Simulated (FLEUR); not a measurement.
# MnPt3: which magnetic order is lowest

A self-consistent run ends on one state, which hangs on the start. Several orders of MnPt3 are started in FLEUR and their energies compared.

Main program and level: FLEUR MaX-R8.1; PBE; all-electron FLAPW, Dirac cores, scalar-relativistic bands.

### Step 1. Starting point

Symmetry: Pm-3m, No. 221, cubic system. Conventional cell: a = 3.900 Å, b = 3.900 Å, c = 3.900 Å, α = 90.00°, β = 90.00°, γ = 90.00°. Nearest to Mn lie 12 Pt at 2.76 Å. Nearest to Pt lie 4 Mn at 2.76 Å and 8 Pt at 2.76 Å. Farther neighbours are not listed.

### Step 2. Run 1 (ferro +)

The parallel start is the test of whether parallel moments hold.

inpgen writes inp.xml from crystal.txt; cutoffs, mixing, functional, smearing and local orbitals are then set in the file. The k list default-1 (kpts.xml, not shown) is a Γ-centred 8×8×8 mesh; where the ranks do not divide the number of points, some are split in two of half the weight.

Input file inp.xml:

```
<?xml version="1.0" encoding="UTF-8" standalone="no"?>
<fleurInput fleurInputVersion="0.39">
   <comment>
      MnPt3
   </comment>
   <calculationSetup>
      <cutoffs Kmax="3.6" Gmax="10.8" GmaxXC="10.8" numbands="0"/>
      <scfLoop itmax="90" minDistance="0.00002" maxIterBroyd="15" imix="Anderson" alpha="0.05" precondParam="0.0" spinf="2.0" sdNocoIR="T"/>
      <coreElectrons ctail="T" frcor="F" kcrel="0" coretail_lmax="0"/>
      <xcFunctional name="pbe" relativisticCorrections="F"/>
      <magnetism jspins="2"/>
      <soc l_soc="F" theta="0.0" phi="0.0" spav="F"/>
      <expertModes spex="0" secvar="F"/>
      <geometryOptimization l_f="F" forcealpha="1.0" forcemix="BFGS" epsdisp="0.00001" epsforce="0.00001"/>
      <ldaU l_linMix="F" mixParam="0.05" spinf="1.0"/>
   </calculationSetup>
   <cell>
      <bzIntegration valenceElectrons="63.0" mode="hist" fermiSmearingEnergy="0.00183747">
         <kPointListSelection listName="default-1"/>
         <xi:include xmlns:xi="http://www.w3.org/2001/XInclude" href="kpts.xml"> </xi:include>
      </bzIntegration>
      <xi:include xmlns:xi="http://www.w3.org/2001/XInclude" href="sym.xml"> </xi:include>
      <bulkLattice scale="1.0">
         <bravaisMatrix>
            <row-1>    7.3699318859399998     0.0000000000000000     0.0000000000000000</row-1>
            <row-2>    0.0000000000000000     7.3699318859399998     0.0000000000000000</row-2>
            <row-3>    0.0000000000000000     0.0000000000000000     7.3699318859399998</row-3>
         </bravaisMatrix>
      </bulkLattice>
   </cell>
   <atomSpecies>
      <species name="Manganese 3.500" element="Mn" atomicNumber="25">
         <mtSphere radius="2.54" gridPoints="839" logIncrement="0.015"/>
         <atomicCutoffs lmax="10" lnonsphr="8"/>
         <electronConfig flipSpins="F">
            <coreConfig>(1s1/2) (2s1/2) (2p1/2) (2p3/2)</coreConfig>
            <valenceConfig>(3s1/2) (3p1/2) (3p3/2) (4s1/2) (3d3/2) (3d5/2)</valenceConfig>
            <stateOccupation state="(3d3/2)" spinUp="1.25" spinDown="0.75"/>
            <stateOccupation state="(3d5/2)" spinUp="3.0" spinDown="0.0"/>
         </electronConfig>
         <energyParameters s="4" p="4" d="3" f="4"/>
         <lo type="SCLO" l="0" n="3" eDeriv="0"/>
         <lo type="SCLO" l="1" n="3" eDeriv="0"/>
      </species>
      <species name="Platinum (Pt)" element="Pt" atomicNumber="78">
         <mtSphere radius="2.54" gridPoints="839" logIncrement="0.016"/>
         <atomicCutoffs lmax="10" lnonsphr="8"/>
         <electronConfig flipSpins="F">
            <coreConfig>(1s1/2) (2s1/2) (2p1/2) (2p3/2) (3s1/2) (3p1/2) (3p3/2) (4s1/2) (3d3/2) (3d5/2) (4p1/2) (4p3/2) (5s1/2) (4d3/2) (4d5/2) (4f5/2) (4f7/2)</coreConfig>
            <valenceConfig>(5p1/2) (5p3/2) (6s1/2) (5d3/2) (5d5/2)</valenceConfig>
            <stateOccupation state="(6s1/2)" spinUp="0.500000" spinDown="0.500000"/>
            <stateOccupation state="(5d3/2)" spinUp="1.800000" spinDown="1.800000"/>
            <stateOccupation state="(5d5/2)" spinUp="2.700000" spinDown="2.700000"/>
         </electronConfig>
         <energyParameters s="6" p="6" d="5" f="5"/>
         <lo type="SCLO" l="1" n="5" eDeriv="0"/>
      </species>
   </atomSpecies>
   <atomGroups>
      <atomGroup species="Manganese 3.500">
         <relPos label="                   1">.0000000000 .0000000000 .0000000000</relPos>
         <force calculate="T" relaxXYZ="TTT"/>
      </atomGroup>
      <atomGroup species="Platinum (Pt)">
         <relPos label="                   2">.0000000000 1.000/2.000 1.000/2.000</relPos>
         <relPos label="                   3">1.000/2.000 .0000000000 1.000/2.000</relPos>
         <relPos label="                   4">1.000/2.000 1.000/2.000 .0000000000</relPos>
         <force calculate="T" relaxXYZ="TTT"/>
      </atomGroup>
   </atomGroups>
   <output dos="F" band="F" slice="F">
      <bandDOS minEnergy="-.5*Htr" maxEnergy="0.5*Htr" sigma="0.015" storeEVData="T"/>
      <plotting iplot="0" polar="F">
         <plot TwoD="T" vec1="  1.0  0.0  0.0" vec2="  0.0  1.0  0.0" vec3="  0.0  0.0  1.0" zero="  0.0  0.0  0.0" file="plot"/>
      </plotting>
      <moessbauerParams electricFieldGradient="F" isomerShift="F" coreHyperfine="F" valenceHyperfine="F"/>
   </output>
</fleurInput>
```

Input file crystal.txt:

```
MnPt3
&input film=F cartesian=F /
3.90000000000  0.00000000000  0.00000000000
0.00000000000  3.90000000000  0.00000000000
0.00000000000  0.00000000000  3.90000000000
1.8897261246
1.0 1.0 1.0

4
25 0.00000000000  0.00000000000  0.00000000000 : 3.500
78 0.00000000000  0.50000000000  0.50000000000
78 0.50000000000  0.00000000000  0.50000000000
78 0.50000000000  0.50000000000  0.00000000000

&kpt div1=8 div2=8 div3=8 gamma=T /
```

Command:

```
$ OMP_NUM_THREADS=1 inpgen -f crystal.txt > inpgen.log  # inp.xml is then edited as shown
$ OMP_NUM_THREADS=1 mpirun -n 4 fleur_MPI > fleur.log
```

What it wrote:

```text
Welcome to FLEUR        (www.flapw.de)
      MaX-Release 8.1          (www.max-centre.eu)

 ========== k-point set info ==========
 Selected k-point list: default-1
 k-point list type: mesh
 0 x 0 x 0
 Number of k points: 36

 ------------Calculation Setup---------------------------
 Number of MPI-tasks      :            4
 Number of PE/node        :            4
 Number of OMP-threads    :            1
 k-points in parallel     :            4
 pe's per k-point         :            1
 No of k-point loops      :            9
 Eigenvalue solver        :       lapack
 Number of basis functions:          348
 Approximate size of matrices (H+S) per k-point:         0.002 GB
 --------------------------------------------------------
 Iteration:     1   Distance:      30.89093962 me/bohr^3
 Iteration:     2   Distance:      15.65456968 me/bohr^3
 Iteration:     3   Distance:      13.14367229 me/bohr^3
 Iteration:     4   Distance:       9.30503248 me/bohr^3
 Iteration:     5   Distance:       5.37967230 me/bohr^3
 Iteration:     6   Distance:       5.18533062 me/bohr^3
 Iteration:     7   Distance:       3.78159923 me/bohr^3
 Iteration:     8   Distance:       1.99032909 me/bohr^3
 Iteration:     9   Distance:       2.16690527 me/bohr^3
 Iteration:    10   Distance:       1.02579630 me/bohr^3
 Iteration:    11   Distance:       0.93405139 me/bohr^3
 Iteration:    12   Distance:       0.28168167 me/bohr^3
 Iteration:    13   Distance:       0.28011566 me/bohr^3
 Iteration:    14   Distance:       0.04909121 me/bohr^3
 Iteration:    15   Distance:       0.03528880 me/bohr^3
 Iteration:    16   Distance:       0.03260010 me/bohr^3
 Iteration:    17   Distance:       0.02586482 me/bohr^3
 Iteration:    18   Distance:       0.00734642 me/bohr^3
 Iteration:    19   Distance:       0.00218041 me/bohr^3
 Iteration:    20   Distance:       0.00213445 me/bohr^3
 Iteration:    21   Distance:       0.00076322 me/bohr^3
 Iteration:    22   Distance:       0.00041465 me/bohr^3
 Iteration:    23   Distance:       0.00017055 me/bohr^3
 Iteration:    24   Distance:       0.00008121 me/bohr^3
 Iteration:    25   Distance:       0.00001778 me/bohr^3

 ********************************************************************
 Run finished successfully
 Stop message:
   all done
 ********************************************************************

--- out.xml (last complete iteration) ---
<iteration numberForCurrentRun="   25" overallNumber="   25">
         [... left out ...]
         <bandgap value="0.0000000000" units="eV"/>
         <sumValenceSingleParticleEnergies value="-27.7285312676" units="Htr"/>
         <FermiEnergy value="0.4447813072" units="Htr"/>
         <valenceDensity>
            <mtCharges spin="1">
               <mtCharge atomType="1" total="8.9819900" s="1.2146126" p="3.2444244" d="4.4809845" f="0.0309843"/>
               <mtCharge atomType="2" total="7.4315978" s="0.2650204" p="3.1992648" d="3.9255543" f="0.0319017"/>
            </mtCharges>
            <mtCharges spin="2">
               <mtCharge atomType="1" total="5.1589942" s="1.1922447" p="3.2120169" d="0.7138058" f="0.0301364"/>
               <mtCharge atomType="2" total="7.2923722" s="0.2811672" p="3.2237684" d="3.7510435" f="0.0278831"/>
            </mtCharges>
            <spinDependentCharge spin="1" total="33.6046178" interstitial="2.3278345" mtSpheres="31.2767833"/>
            <spinDependentCharge spin="2" total="29.3953822" interstitial="2.3592713" mtSpheres="27.0361109"/>
            <totalCharge value="63.0000000000"/>
         </valenceDensity>
         [... left out ...]
         <allElectronCharges>
            <spinDependentCharge spin="1" total="131.6046178" interstitial="2.3290624" mtSpheres="129.2755554"/>
            <spinDependentCharge spin="2" total="127.3953822" interstitial="2.3605052" mtSpheres="125.0348770"/>
            <totalCharge value="258.9999999598"/>
         </allElectronCharges>
         <magneticMomentsInMTSpheres units="muBohr">
            <globalMagMoment atomType="1" vec="0.00000   0.00000   3.82300"/>
            <localMagMoment atomType="1" vec="0.00000   0.00000   3.82300"/>
            <globalMagMoment atomType="2" vec="0.00000   0.00000   0.13923"/>
            <localMagMoment atomType="2" vec="0.00000   0.00000   0.13923"/>
         </magneticMomentsInMTSpheres>
         <moessbauerParams unitsHFF="kG" unitsIS="e/bohr^3" unitsEFG="Htr/bohr^2">
         </moessbauerParams>
         <totalEnergy value="   -56498.8903301895" units="Htr">
            <sumOfEigenvalues value="   -34647.0606136788">
               <coreElectrons value="-34619.3320824112"/>
               <valenceElectrons value="-27.7285312676"/>
            </sumOfEigenvalues>
            <densityCoulombPotentialIntegral value="-97681.5453209887"/>
            <densityEffectivePotentialIntegral value="-99152.4036536186"/>
            <chargeDenXCDenIntegral value="-1124.3688849576"/>
            <FockExchangeEnergyValence value="0.0000000000"/>
            <FockExchangeEnergyCore value="0.0000000000"/>
            <atomTypeDependentContributions atomType="1">
               <electronNucleiInteractionDifferentMTs value="1382.3839893882"/>
               <MadelungTerm value="-9.8410975929"/>
            </atomTypeDependentContributions>
            <atomTypeDependentContributions atomType="2">
               <electronNucleiInteractionDifferentMTs value="69537.0098161629"/>
               <MadelungTerm value="-109.8569215334"/>
            </atomTypeDependentContributions>
            <tkbTimesEntropy value="0.0007615364"/>
            <freeEnergy value="-56498.8910917259"/>
            <extrapolationTo0K value="-56498.8907109577"/>
         </totalEnergy>
         <densityConvergence units="me/bohr^3">
            <chargeDensity spin="1" distance="0.0000095162"/>
            <chargeDensity spin="2" distance="0.0000095457"/>
            <overallChargeDensity distance="0.0000068804"/>
            <spinDensity distance="0.0000177769"/>
         </densityConvergence>
      </iteration>
```

It took 56 s on 4 MPI ranks of Intel Xeon Platinum 8259CL at 2.50GHz (Skylake/Cascade Lake), shared host; peak memory 0.29 GiB; 3.7 min of CPU time.

Spin moment in the muffin-tin sphere by atom:

```csv
atom,spin moment in the muffin-tin sphere (μB)
Mn1,3.82
Pt2,0.14
Pt3,0.14
Pt4,0.14
```

This step gave:

| Property | Result |
| --- | --- |
| free energy | -1537413.1480 eV |
| program's band gap on this mesh (in a metal only a level spacing) | 0 eV |
| magnetization | 4.209 μB |
| final state | ferromagnetic |

After 25 cycles the largest moment stands at 3.82 μB.

(Part 1 of 3 ends here.)

[Logs and program files are shortened in this print: banners, set-up blocks, solver, clock and traceback lines can be left out without a mark of their own.]

[Logs are printed without paths, hosts, clocks, repeated set-up lines and the standing remarks that a program may print on its own settings, such as how far it seeks lower states.]

[Hosts, paths, dates, database ids (printed as entryN), source tags and the programs' standing remarks are cut or masked in the printed files.]

[Where a cell is said to come from a database of computed structures, the database is the Materials Project.]
